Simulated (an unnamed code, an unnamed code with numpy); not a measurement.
# Carriers in ZnO (2H polytype, cell built by hand), part 3 of 3

How do electrons and holes move in ZnO (2H polytype, cell built by hand)? Find the band edges, their curvature and the transport coefficients against doping.

unnamed code; DFT r2SCAN, scalar-relativistic, plane waves, PAW; PAW set soft_1.

So far, gap on the ground-state mesh (eV): step 2 (a first look on a coarse mesh) 1.18; step 3 (relaxation) 1.23; step 4 (tight relaxation) 1.23; step 6 (curvature at the band edges) 1.23.

## 7. Transport from the interpolated bands

The bands are interpolated by star functions and summed on a fine mesh. With rigid bands and one relaxation time τ, the Seebeck coefficient is free of τ and the conductivities scale with it.

This step: DFT r2SCAN, scalar-relativistic, plane waves, PAW; PAW set soft_1 (unnamed code with numpy post-processing).

Numbers from this step:

```
hole density-of-states mass at 300 K     : 2.96 m_e, all valleys
electron density-of-states mass at 300 K : 0.197 m_e, all valleys; rough where light
gap used                                 : 1.235 eV
```

Rigid bands, constant relaxation time; rows that the mesh does not resolve are left out; y agrees with x. Transport, by row, the first 40 of 44 rows:

| T (K) | doping (cm^-3, + holes) | mu - E_VBM (eV) | S x (uV/K) | S z (uV/K) | sigma/tau x (1/(Ω m s)) | sigma/tau z (1/(Ω m s)) | kappa_e/tau x (W/(m K s)) | kappa_e/tau z (W/(m K s)) | S² sigma/tau x (W/(m K² s)) | S² sigma/tau z (W/(m K² s)) | R_H, B along z (cm³/C) | Lorenz number (1e-8 V²/K²) | conductivity mass (m_e) | minority/majority carriers | mean S with tau ~ 1/DOS (uV/K) |
| --- | --- | --- | --- | --- | --- | --- | --- | --- | --- | --- | --- | --- | --- | --- | --- |
| 300 | -1.00e21 | 2.361 | -12 | -9.4 | 6.11e19 | 6.38e19 | 4.53e14 | 4.65e14 | 8.80e9 | 5.60e9 | -0.00627 | 2.46 | 0.455 | 2.80e-41 | -1.8 |
| 300 | -3.00e20 | 1.846 | -16.9 | -18.5 | 2.45e19 | 2.72e19 | 1.80e14 | 1.92e14 | 7.01e9 | 9.29e9 | -0.0209 | 2.42 | 0.333 | 4.10e-32 | -7 |
| 300 | -1.00e20 | 1.566 | -31.6 | -32.8 | 1.01e19 | 1.05e19 | 7.19e13 | 7.60e13 | 1.01e10 | 1.13e10 | -0.0623 | 2.39 | 0.275 | 6.30e-27 | -13.6 |
| 300 | -3.00e18 | 1.254 | -198.7 | -201.1 | 4.05e17 | 3.88e17 | 2.34e12 | 2.27e12 | 1.60e10 | 1.57e10 | -2.08 | 1.93 | 0.211 | 3.60e-20 | -137 |
| 300 | -1.00e18 | 1.218 | -286 | -289 | 1.37e17 | 1.31e17 | 7.66e11 | 7.39e11 | 1.12e10 | 1.09e10 | -6.25 | 1.87 | 0.209 | 4.40e-19 | -218.1 |
| 300 | -1.00e17 | 1.155 | -481 | -484 | 1.38e16 | 1.31e16 | 7.59e10 | 7.31e10 | 3.19e9 | 3.07e9 | -62.5 | 1.84 | 0.208 | 5.00e-17 | -411.3 |
| 300 | 1.00e17 | 0.1849 | 829.5 | 841.7 | 1.65e15 | 1.02e15 | 9.06e9 | 6.38e9 | 1.13e9 | 7.26e8 | 109 | 1.89 | 1.96 | 5.10e-17 | 779.1 |
| 300 | 1.00e18 | 0.1253 | 631.1 | 643.3 | 1.65e16 | 1.02e16 | 9.07e10 | 6.38e10 | 6.56e9 | 4.24e9 | 10.9 | 1.89 | 1.96 | 5.10e-19 | 580.8 |
| 300 | 3.00e18 | 0.0968 | 536.6 | 548.8 | 4.94e16 | 3.08e16 | 2.72e11 | 1.92e11 | 1.42e10 | 9.27e9 | 3.64 | 1.89 | 1.96 | 5.60e-20 | 486.3 |
| 300 | 1.00e19 | 0.0652 | 433.2 | 445.6 | 1.65e17 | 1.03e17 | 9.09e11 | 6.40e11 | 3.09e10 | 2.04e10 | 1.09 | 1.9 | 1.96 | 5.00e-21 | 383.2 |
| 300 | 3.00e19 | 0.0354 | 339.7 | 352.3 | 4.93e17 | 3.08e17 | 2.75e12 | 1.94e12 | 5.69e10 | 3.82e10 | 0.358 | 1.91 | 1.96 | 5.20e-22 | 290.2 |
| 300 | 1.00e20 | -5.00e-4 | 240.2 | 253.3 | 1.63e18 | 1.03e18 | 9.34e12 | 6.62e12 | 9.40e10 | 6.62e10 | 0.103 | 1.96 | 1.97 | 3.90e-23 | 192.1 |
| 300 | 3.00e20 | -0.0417 | 157.5 | 171.6 | 4.75e18 | 3.12e18 | 2.92e13 | 2.10e13 | 1.18e11 | 9.18e10 | 0.0311 | 2.1 | 2.01 | 2.70e-24 | 111.6 |
| 300 | 1.00e21 | -0.11 | 91.9 | 106.4 | 1.44e19 | 1.05e19 | 9.99e13 | 7.66e13 | 1.22e11 | 1.19e11 | 0.00786 | 2.34 | 2.15 | 5.70e-26 | 51.2 |
| 600 | -3.00e20 | 1.841 | -35.1 | -36.1 | 2.44e19 | 2.67e19 | 3.50e14 | 3.79e14 | 3.01e10 | 3.48e10 | -0.0209 | 2.38 | 0.336 | 4.50e-16 | -13.4 |
| 600 | -1.00e20 | 1.558 | -63.4 | -66.6 | 9.91e18 | 1.04e19 | 1.35e14 | 1.42e14 | 3.99e10 | 4.61e10 | -0.0627 | 2.28 | 0.28 | 3.30e-13 | -30 |
| 600 | -3.00e19 | 1.379 | -119.2 | -123.1 | 3.41e18 | 3.43e18 | 4.26e13 | 4.36e13 | 4.85e10 | 5.19e10 | -0.21 | 2.1 | 0.248 | 3.50e-11 | -73.9 |
| 600 | -1.00e19 | 1.279 | -192.1 | -196 | 1.21e18 | 1.20e18 | 1.41e13 | 1.43e13 | 4.47e10 | 4.59e10 | -0.63 | 1.96 | 0.234 | 7.10e-10 | -137.7 |
| 600 | -3.00e18 | 1.2 | -286.7 | -290.6 | 3.74e17 | 3.66e17 | 4.19e12 | 4.22e12 | 3.07e10 | 3.09e10 | -2.1 | 1.88 | 0.228 | 1.10e-8 | -225.5 |
| 600 | -1.00e18 | 1.139 | -378.5 | -382.5 | 1.26e17 | 1.23e17 | 1.39e12 | 1.40e12 | 1.80e10 | 1.80e10 | -6.3 | 1.86 | 0.226 | 1.10e-7 | -314.8 |
| 600 | -1.00e17 | 1.017 | -575.6 | -579.6 | 1.26e16 | 1.23e16 | 1.39e11 | 1.39e11 | 4.18e9 | 4.13e9 | -63 | 1.85 | 0.225 | 1.10e-5 | -510.8 |
| 600 | 1.00e17 | 0.4283 | 931.6 | 953.6 | 1.50e15 | 1.07e15 | 1.82e10 | 1.48e10 | 1.30e9 | 9.76e8 | 91.4 | 2.1 | 2.08 | 1.10e-5 | 856.4 |
| 600 | 1.00e18 | 0.3092 | 733.5 | 755.5 | 1.50e16 | 1.07e16 | 1.77e11 | 1.43e11 | 8.05e9 | 6.12e9 | 9.14 | 2.04 | 2.08 | 1.10e-7 | 674.3 |
| 600 | 3.00e18 | 0.2523 | 638.9 | 660.9 | 4.49e16 | 3.22e16 | 5.31e11 | 4.28e11 | 1.83e10 | 1.41e10 | 3.05 | 2.04 | 2.08 | 1.30e-8 | 579.9 |
| 600 | 1.00e19 | 0.1898 | 535.3 | 557.3 | 1.50e17 | 1.07e17 | 1.77e12 | 1.43e12 | 4.28e10 | 3.33e10 | 0.913 | 2.04 | 2.08 | 1.10e-9 | 476.4 |
| 600 | 3.00e19 | 0.1321 | 441.3 | 463.3 | 4.48e17 | 3.22e17 | 5.32e12 | 4.28e12 | 8.72e10 | 6.91e10 | 0.303 | 2.04 | 2.08 | 1.20e-10 | 382.5 |
| 600 | 1.00e20 | 0.067 | 339.6 | 361.5 | 1.48e18 | 1.08e18 | 1.78e13 | 1.43e13 | 1.71e11 | 1.41e11 | 0.0897 | 2.05 | 2.09 | 1.00e-11 | 281.4 |
| 600 | 3.00e20 | 0.0022 | 250.6 | 272.2 | 4.38e18 | 3.25e18 | 5.35e13 | 4.34e13 | 2.75e11 | 2.41e11 | 0.029 | 2.09 | 2.11 | 9.90e-13 | 194.2 |
| 600 | 1.00e21 | -0.0857 | 164.5 | 184 | 1.40e19 | 1.11e19 | 1.78e14 | 1.47e14 | 3.79e11 | 3.76e11 | 0.00822 | 2.14 | 2.16 | 5.50e-14 | 115.2 |
| 900 | -3.00e20 | 1.832 | -52.6 | -53.5 | 2.41e19 | 2.63e19 | 5.06e14 | 5.43e14 | 6.69e10 | 7.53e10 | -0.021 | 2.32 | 0.34 | 1.50e-10 | -19.5 |
| 900 | -1.00e20 | 1.543 | -92.8 | -96.6 | 9.67e18 | 1.02e19 | 1.89e14 | 1.99e14 | 8.32e10 | 9.49e10 | -0.0631 | 2.17 | 0.286 | 1.80e-8 | -48.2 |
| 900 | -3.00e19 | 1.351 | -162.7 | -167.5 | 3.26e18 | 3.32e18 | 5.82e13 | 6.05e13 | 8.63e10 | 9.30e10 | -0.211 | 2 | 0.258 | 7.20e-7 | -109 |
| 900 | -1.00e19 | 1.232 | -244 | -248.9 | 1.14e18 | 1.14e18 | 1.94e13 | 2.00e13 | 6.78e10 | 7.08e10 | -0.634 | 1.91 | 0.247 | 1.00e-5 | -184.5 |
| 900 | -3.00e18 | 1.126 | -342.4 | -347.4 | 3.48e17 | 3.48e17 | 5.82e12 | 5.99e12 | 4.09e10 | 4.20e10 | -2.11 | 1.88 | 0.243 | 1.30e-4 | -279.8 |
| 900 | -1.00e18 | 1.037 | -435.2 | -440.2 | 1.17e17 | 1.16e17 | 1.99e12 | 2.03e12 | 2.22e10 | 2.26e10 | -6.33 | 1.9 | 0.241 | 0.0012 | -371.7 |
| 900 | -1.00e17 | 0.8648 | -602.1 | -611.2 | 1.32e16 | 1.31e16 | 6.81e11 | 6.03e11 | 4.79e9 | 4.90e9 | -55.5 | 5.53 | - | 0.1 | -559.5 |
| 900 | 1.00e17 | 0.6875 | 157.5 | 63.1 | 2.90e15 | 2.57e15 | 2.16e12 | 1.98e12 | 72000000 | 10200000 | -94.7 | 83.8 | - | 0.1 | -729.2 |
| 900 | 1.00e18 | 0.5172 | 777.6 | 792.7 | 1.43e16 | 1.14e16 | 6.81e11 | 6.43e11 | 8.63e9 | 7.14e9 | 7.92 | 5.58 | 2.12 | 0.0013 | 29.7 |
| 900 | 3.00e18 | 0.432 | 699.7 | 719.2 | 4.24e16 | 3.37e16 | 8.93e11 | 7.53e11 | 2.07e10 | 1.74e10 | 2.85 | 2.38 | 2.14 | 1.40e-4 | 518 |
| 900 | 1.00e19 | 0.3384 | 598 | 618 | 1.41e17 | 1.12e17 | 2.53e12 | 2.06e12 | 5.04e10 | 4.28e10 | 0.863 | 2.01 | 2.15 | 1.30e-5 | 526.2 |

Mean of the diagonal. Seebeck coefficient against p-type doping:

| p-type doping (cm^-3) | 300 K (μV/K) | 600 K (μV/K) | 900 K (μV/K) |
| --- | --- | --- | --- |
| 1.0e17 | 834 | 939 | 126 |
| 1.0e18 | 635 | 741 | 783 |
| 3.0e18 | 541 | 646 | 706 |
| 1.0e19 | 437 | 543 | 605 |
| 3.0e19 | 344 | 449 | 510 |
| 1.0e20 | 245 | 347 | 408 |
| 3.0e20 | 162 | 258 | 316 |
| 1.0e21 | 96.7 | 171 | 220 |

The density of states by energy, zero at the valence-band maximum; read off at these points:

| energy (eV) | density of states (states/eV/cell) |
| --- | --- |
| -1.5 | 3.47 |
| -1.4 | 4.32 |
| -1.3 | 6.69 |
| -1.2 | 5.26 |
| -1.1 | 5.16 |
| -1.0 | 4.57 |
| -0.9 | 4.01 |
| -0.8 | 3.59 |
| -0.7 | 2.94 |
| -0.6 | 2.32 |
| -0.5 | 1.99 |
| -0.4 | 1.71 |
| -0.3 | 1.37 |
| -0.2 | 1.08 |
| -0.1 | 0.588 |
| 0.0 | 0.054 |
| 0.1 | 0 |
| 0.2 | 0 |
| 0.3 | 0 |
| 0.4 | 0 |
| 0.5 | 0 |
| 0.6 | 0 |
| 0.7 | 0 |
| 0.8 | 0 |
| 0.9 | 0 |
| 1.0 | 0 |
| 1.1 | 0 |
| 1.2 | 0 |
| 1.3 | 0.007 |
| 1.4 | 0.0110 |
| 1.5 | 0.02 |
| 1.6 | 0.022 |
| 1.7 | 0.0270 |
| 1.8 | 0.05 |
| 1.9 | 0.0380 |
| 2.0 | 0.076 |
| 2.1 | 0.08 |
| 2.2 | 0.062 |
| 2.3 | 0.0890 |
| 2.4 | 0.0910 |
| 2.5 | 0.088 |
| 2.6 | 0.111 |
| 2.7 | 0.131 |

The hot, lightly doped rows show conduction by both carriers. Its onset is set by the gap, which a semilocal level does not get right.

Settings: bands on 18×18×8 points, 1206 star functions (5 a point), sums on 99×99×55; no shift of the gap.

The thermal density-of-states mass of electrons, 0.20 mₑ, agrees with 0.19 mₑ from the curvature and the valley count.

## 8. What came out

* gap: 1.235 eV, direct
* valence-band maximum: Γ
* conduction-band minimum: Γ
* electron masses (mₑ): 0.188, 0.188, 0.189
* hole masses along [100], from the top branch down (mₑ): 2.6, 0.225, 2.71
* hole masses along [001], from the top branch down (mₑ): 2.84, 2.84, 0.213
* Seebeck coefficient at 300 K, p-type 1e19 cm⁻³ (x, y, z): 433, 433, 446 µV/K

In words: ZnO (2H polytype, cell built by hand) has a direct gap of 1.23 eV at this level, from Γ to Γ, with conductivity masses of 0.19 mₑ (from the curvature) for electrons and 2.0 mₑ (thermal average) for holes. The conduction valley is nearly isotropic. The valence top is 2-fold degenerate, so holes have several branches whose masses depend on direction. At 1e20 cm⁻³ and 300 K the power factor over τ is larger for holes, by a factor of 8.1; equal relaxation times are assumed, which favours heavy bands. In a two-band k·p picture mₑ/m* = 1 + E_P/E_g, which gives a Kane energy of 5 eV: the mass scales with the gap, so a level that opens the gap makes the electrons heavier. Between 1e17 and 1e18 cm⁻³ the Seebeck coefficient of holes falls by 198 µV/K, the (k/e) ln 10 = 198 µV/K a decade of a non-degenerate gas. The Lorenz number goes from 1.89 there (1.86 for one parabolic band at constant τ) to 2.34 at 1e21 cm⁻³, near the degenerate limit of 2.44, in 1e-8 V²/K². Semilocal functionals usually give gaps that are too small, and light masses that are too light along with them. The PAW files were made for PBE, whichever functional acts on the valence electrons. The cell was built by hand with ideal stacking and relaxed free-standing, without a substrate.

Calculation against experiment:

```
                 quantity  measured           r2SCAN
   lattice constant a (Å)   3.24945   3.235 (-0.4 %)
   lattice constant c (Å)   5.20574   5.211 (+0.1 %)
band gap (least gap) (eV)      3.37  1.23 (-2.14 eV)
```

Measured values from arxiv:0808.0492 (2008) and arxiv:0908.1581 (2009).

**Verdict.** The lattice constant a is off by -0.4 %: good agreement. The lattice constant c is off by +0.1 %: good agreement. The band gap is off by -2.14 eV: a clear miss. Local and semilocal functionals usually give gaps below the measured ones. Zero-point and thermal motion shift the measured gap. The grades are ours: good and fair within 0.7 and 1.5 % for the lattice constant a and 0.8 and 2 % for the lattice constant c. For lattice constants the calculation has a static lattice, without zero-point motion or thermal expansion (measured at up to 298 K).

Measured cost of this study's runs, whether or not they are used above (unnamed code, r2SCAN, ZnO, 4 atoms, cutoff 600 eV), all on 4 threads of Intel Xeon at 2.50GHz (Skylake/Cascade Lake), shared host:

| run | k-mesh | dense mesh | runs | wall time |
| --- | --- | --- | --- | --- |
| SCF | 6×6×4 | – | 1 | 5.3 s |
| cell relaxation | 9×9×4 | – | 2 | 21 to 39 s each |
| SCF, dense-mesh levels and bands, from a saved state | 9×9×4 | 18×18×8 | 1 | 23 s |
| SCF and states at listed k-points, from a saved state | 9×9×4 | – | 1 | 14 s |

Each time is that of one step. Some steps read the files of earlier runs, which need not all be listed here.

[Launcher and loader lines and one remark on files are left out of these logs.]

[Logs are printed without paths, hosts, clocks, repeated set-up lines and the standing remarks that a program may print on its own settings, such as how far it seeks lower states.]

[Hosts, paths, dates, database ids (printed as entryN), source tags and the programs' standing remarks are cut or masked in the printed files.]
